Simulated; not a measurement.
# CaTiO3 (Perovskite): the gap up the ladder of methods, part 2 of 2

What gap does each level of theory give for CaTiO3 (Perovskite), and in what time?

Density functionals, hybrids and G0W0, plane waves, PAW. Known limits of the many-body steps: finite bands, screening cutoff and k mesh; no spin-orbit coupling in G0W0.

So far. Step 5 (G0W0@LDA, 4×2×4 mesh, 932 empty bands, screening to 150 …): Over all 18 irreducible mesh points the G0W0 gap is 4.057 eV, direct, at k = Γ. The LDA gap of this run on the mesh is 2.334 eV. Other states bound it: the two that bound the G0W0 gap lie 2.341 eV apart in LDA, so state for state the correction is 4.057 − 2.341 = +1.716 eV, while gap against gap it is 4.057 − 2.334 = +1.723 eV.

In doubt: masses and optical values from hybrid runs of this build are listed as unsure (steps 6, 7), which bears on the screening that GW takes from such a start.

### Step 7. G0W0@PBE0, 4×2×4 mesh, 433 empty bands, screening to 90 eV

This step: G0W0 on PBE0, plane waves, PAW.

The input, input.yaml:

```yaml
crystal:
  lattice:
    - [5.44, 0.0, 0.0]
    - [0.0, 7.639, 0.0]
    - [0.0, 0.0, 5.38]
  atoms:
    - { symbol: Ca, position: [0.0356, 0.25, 0.00648] }
    - { symbol: Ca, position: [0.9644, 0.75, 0.99352] }
    - { symbol: Ca, position: [0.4644, 0.75, 0.50648] }
    - { symbol: Ca, position: [0.5356, 0.25, 0.49352] }
    - { symbol: Ti, position: [0.5, 0.0, 0.0] }
    - { symbol: Ti, position: [0.5, 0.5, 0.0] }
    - { symbol: Ti, position: [0.0, 0.0, 0.5] }
    - { symbol: Ti, position: [0.0, 0.5, 0.5] }
    - { symbol: O, position: [0.9839, 0.25, 0.5711] }
    - { symbol: O, position: [0.0161, 0.75, 0.4289] }
    - { symbol: O, position: [0.5161, 0.75, 0.0711] }
    - { symbol: O, position: [0.4839, 0.25, 0.9289] }
    - { symbol: O, position: [0.2888, 0.0373, 0.2897] }
    - { symbol: O, position: [0.7112, 0.5373, 0.7103] }
    - { symbol: O, position: [0.2112, 0.9627, 0.7897] }
    - { symbol: O, position: [0.7888, 0.4627, 0.2103] }
    - { symbol: O, position: [0.7112, 0.9627, 0.7103] }
    - { symbol: O, position: [0.2888, 0.4627, 0.2897] }
    - { symbol: O, position: [0.7888, 0.0373, 0.2103] }
    - { symbol: O, position: [0.2112, 0.5373, 0.7897] }
kpoints:
  mp_grid: { grid: [4, 2, 4] }
hamiltonian:
  xc: pbe0
scf:
  occupations: { method: fixed }
gw:
  n_empty_bands: 433
  ecut_chi: 90
  qp_bands: [v4, c4]
  qp_kpoints: band_edges
  screening: { model: contour_deformation }
```

Started as:

```sh
$ dft run input.yaml --threads 8 --pin off --max-ram 55296MiB --backend cuda --events-out ev --progress --plain --runs-dir out --devices 1 --max-vram 24GiB
```

Numbers of over 12 decimals in the logs are rounded to 6 here.

Output:

```text
GPUs: using 1 of 1 available (devices: 1).
[...]
GPU FFT provider: cuFFT
GPU libraries: cuBLAS 13.8.2, cuFFT 12.4.0, cuSOLVER 12.3.4
Crystal: 20 atoms, lattice volume = 223.572 Å³
Basis set: ecut = 420 eV, 4351 PW (Γ)
Bands: 100, of which v1, the nominal top of the filled ones, is band 80 counted from 1 (79 counted from 0)
Symmetry: 8 space group operations
[...]
k-points: 18 of 32
[...]
0    83     12.4068   -12.3692    -5.7350   -18.7978  0.7903    13.1053    13.1003  root
     0    84     12.5712   -12.5171    -5.9433   -19.1653  0.7858    13.2817    13.2762  root
[...]
17    81     13.3612   -13.5135    -5.8228   -20.0747  0.7758    14.1060    14.0995  root
    17    82     13.3612   -13.5135    -5.8228   -20.0747  0.7758    14.1060    14.0995  root
    17    83     13.3612   -13.5135    -5.8228   -20.0747  0.7758    14.1060    14.0995  root
    17    84     13.3612   -13.5135    -5.8228   -20.0747  0.7758    14.1060    14.0995  root
[key lines of the parts left out:]
Free energy (F): -24111.209049 eV
Fermi energy:    7.651472 eV
```

The job ended after 74 s (1 × NVIDIA H100 80GB HBM3 with 8 threads of AMD EPYC 7R13 (Zen 3), shared host; peak memory 3.8 GiB).

Numbers from this step:

- bands summed: 513
- RPA ε∞ on this mesh (eigenvalues): 4.105, 4.124, 4.188
- plane waves in the screening matrix: 427
- G0W0 gap over the corrected points: 4.629 eV
- k of the valence top: 0, 0, 0
- k of the conduction bottom: 0, 0, 0
- starting gap on the mesh: 4.646 eV
- Z at the valence top: 0.7883
- Z at the conduction bottom: 0.7913
- least direct G0W0 gap over the corrected points: 4.629 eV

Over all 18 irreducible mesh points the G0W0 gap is 4.629 eV, direct, at k = Γ. The PBE0 gap of this run on the mesh is 4.646 eV. The two states that bound the G0W0 gap lie that far apart at the start, so the correction of the gap is 4.629 − 4.646 = −0.017 eV. G0W0@PBE0 against G0W0@HSE06 with 513 bands: 4.629 − 4.365 = +0.264 eV, with the same mesh, files and cutoffs, and both edges at the same k points. The program's warnings for this run: coarse exchange mesh.

### Step 8. Gap and time by level

Each gap is the least one over the points named; times are wall times on shared hosts, not benchmarks. A G0W0 time includes the run's own self-consistent start. Runs with listed points see these and the mesh alone, so an edge that moves elsewhere is missed. Rows marked * are further runs, not shown as steps, whose inputs differ from the G0W0 step on the same start in the columns given; solver thresholds can differ too. Rows marked ? have an edge level that the program doubts.

```csv
level,mesh,"files, cutoff","bands summed, screening",points,gap (eV),valence top,conduction bottom,least direct gap (eV),time
LDA,4×4×4,"soft_2 PAW, 420 eV",-,mesh and path,2.337,Γ,Γ,2.337,3 s
HSE06,4×2×4,"soft_2 PAW, 420 eV",-,mesh and listed points,3.914,Γ,Γ,3.914,24 s
PBE0,4×2×4,"soft_2 PAW, 420 eV",-,mesh and listed points,4.646,Γ,Γ,4.646,24 s
G0W0@LDA*?,4×2×4,"soft_2 PAW, 420 eV","233, 45 eV",all 18 irreducible mesh points,4.274,Γ,Γ,4.274,12 s
G0W0@LDA*,4×2×4,"soft_2 PAW, 420 eV","513, 90 eV",all 18 irreducible mesh points,4.039,Γ,Γ,4.039,20 s
G0W0@LDA,4×2×4,"soft_2 PAW, 420 eV","1012, 150 eV",all 18 irreducible mesh points,4.057,Γ,Γ,4.057,51 s
G0W0@LDA*,2×2×2,"soft_2 PAW, 420 eV","513, 90 eV",all 8 irreducible mesh points,3.974,Γ,Γ,3.974,5.6 s
G0W0@HSE06,4×2×4,"soft_2 PAW, 420 eV","513, 90 eV",all 18 irreducible mesh points,4.365,Γ,Γ,4.365,73 s
G0W0@PBE0,4×2×4,"soft_2 PAW, 420 eV","513, 90 eV",all 18 irreducible mesh points,4.629,Γ,Γ,4.629,74 s
```

### Step 9. Summary of results

```
LDA, over mesh and path                                           : 2.337 eV
HSE06, over mesh and listed points                                : 3.914 eV
PBE0, over mesh and listed points                                 : 4.646 eV
G0W0@LDA (1012 bands, 4×2×4), over all 18 irreducible mesh points : 4.057 eV
G0W0@HSE06, over all 18 irreducible mesh points                   : 4.365 eV
G0W0@PBE0, over all 18 irreducible mesh points                    : 4.629 eV
known limits                                                      : finite bands, screening cutoff and k mesh; no spin-orbit coupling in G0W0
```

What this shows: The rows run from 2.337 eV (LDA) to 4.646 eV (PBE0). They differ in mesh, bands and screening cutoff of G0W0 and the points over which the gap was sought as well as in level, so only pairs that share these are like for like. PBE0 against HSE06: 4.646 − 3.914 = +0.732 eV, with the same mesh, files and cutoff, and both edges at the same k points. G0W0@HSE06 against G0W0@LDA with 513 bands: 4.365 − 4.039 = +0.326 eV, with the same mesh, files and cutoffs, and both edges at the same k points. G0W0@PBE0 against G0W0@HSE06 with 513 bands: 4.629 − 4.365 = +0.264 eV, with the same mesh, files and cutoffs, and both edges at the same k points. G0W0@LDA (1012 bands, 4×2×4) moves the gap of its own start on the mesh by 4.057 − 2.334 = +1.723 eV, with other states at the edges (they lie 2.341 eV apart at the start). Both edges that LDA shows over mesh and path lie at k points where levels were corrected. Levels at other points were not corrected, so a lower G0W0 gap elsewhere in the zone is not ruled out. G0W0@HSE06 moves the gap of its own start on the mesh by 4.365 − 3.914 = +0.451 eV, between the same two levels. Both edges that HSE06 shows over mesh and listed points lie at k points where levels were corrected. Levels at other points were not corrected, so a lower G0W0 gap elsewhere in the zone is not ruled out. G0W0@PBE0 moves the gap of its own start on the mesh by 4.629 − 4.646 = −0.017 eV, between the same two levels. Both edges that PBE0 shows over mesh and listed points lie at k points where levels were corrected. Levels at other points were not corrected, so a lower G0W0 gap elsewhere in the zone is not ruled out. For G0W0@LDA: from 233 bands and 45 eV to 1012 bands and 150 eV the gap moves by 4.057 − 4.274 = −0.217 eV (rung by rung 4.274, 4.039, 4.057 eV); bands and screening cutoff rise together, so their parts are not told apart. An edge row is in doubt in the run with 233 bands, so no limit is drawn and it is not known. The other G0W0 rows are shown at one basis each (513 bands), so their distance from the limit is not known here. With the 2×2×2 mesh in place of the 4×2×4 mesh and all else as in the G0W0@LDA row with 513 bands, the gap differs by 3.974 − 4.039 = −0.065 eV, and that of the start by 2.295 − 2.334 = −0.039 eV. For G0W0@PBE0: the program's warnings for this run: coarse exchange mesh. The G0W0 runs are scalar-relativistic. G0W0@LDA runs of this series with other atomic data on the same mesh, not shown as steps, give 4.036 eV (hard PAW, 930 eV, 513 bands, screening to 90 eV; the table's row with the same empty bands and screening cutoff has 4.039 eV); where bands and cutoffs differ too, the part of the files is not isolated.

[Paths, hosts, dates, memory and timing lines, banners, echoed tables and standing remarks are left out of the program output.]

[Logs are printed without paths, hosts, clocks, repeated set-up lines and the standing remarks that a program may print on its own settings, such as how far it seeks lower states.]

[Runs of the session that timed out or met a known fault of the program may be left out.]

[Cells called generated may have been cut or substituted from an entry of the Crystallography Open Database or the Materials Project.]

[Hosts, paths, dates, database ids (printed as entryN), source tags and the programs' standing remarks are cut or masked in the printed files.]

[Where an RPA ε∞ is given, it is that of the G0W0 mesh and is not shown converged in it. Names of k-points follow the symmetry that the program found, which can be lower than the space group named. Band edges on a path are those of the sampled points; other points can move an edge, and change direct to indirect where valleys lie close.]

[Hybrid gaps are those of their k-mesh and are not shown converged in it.]
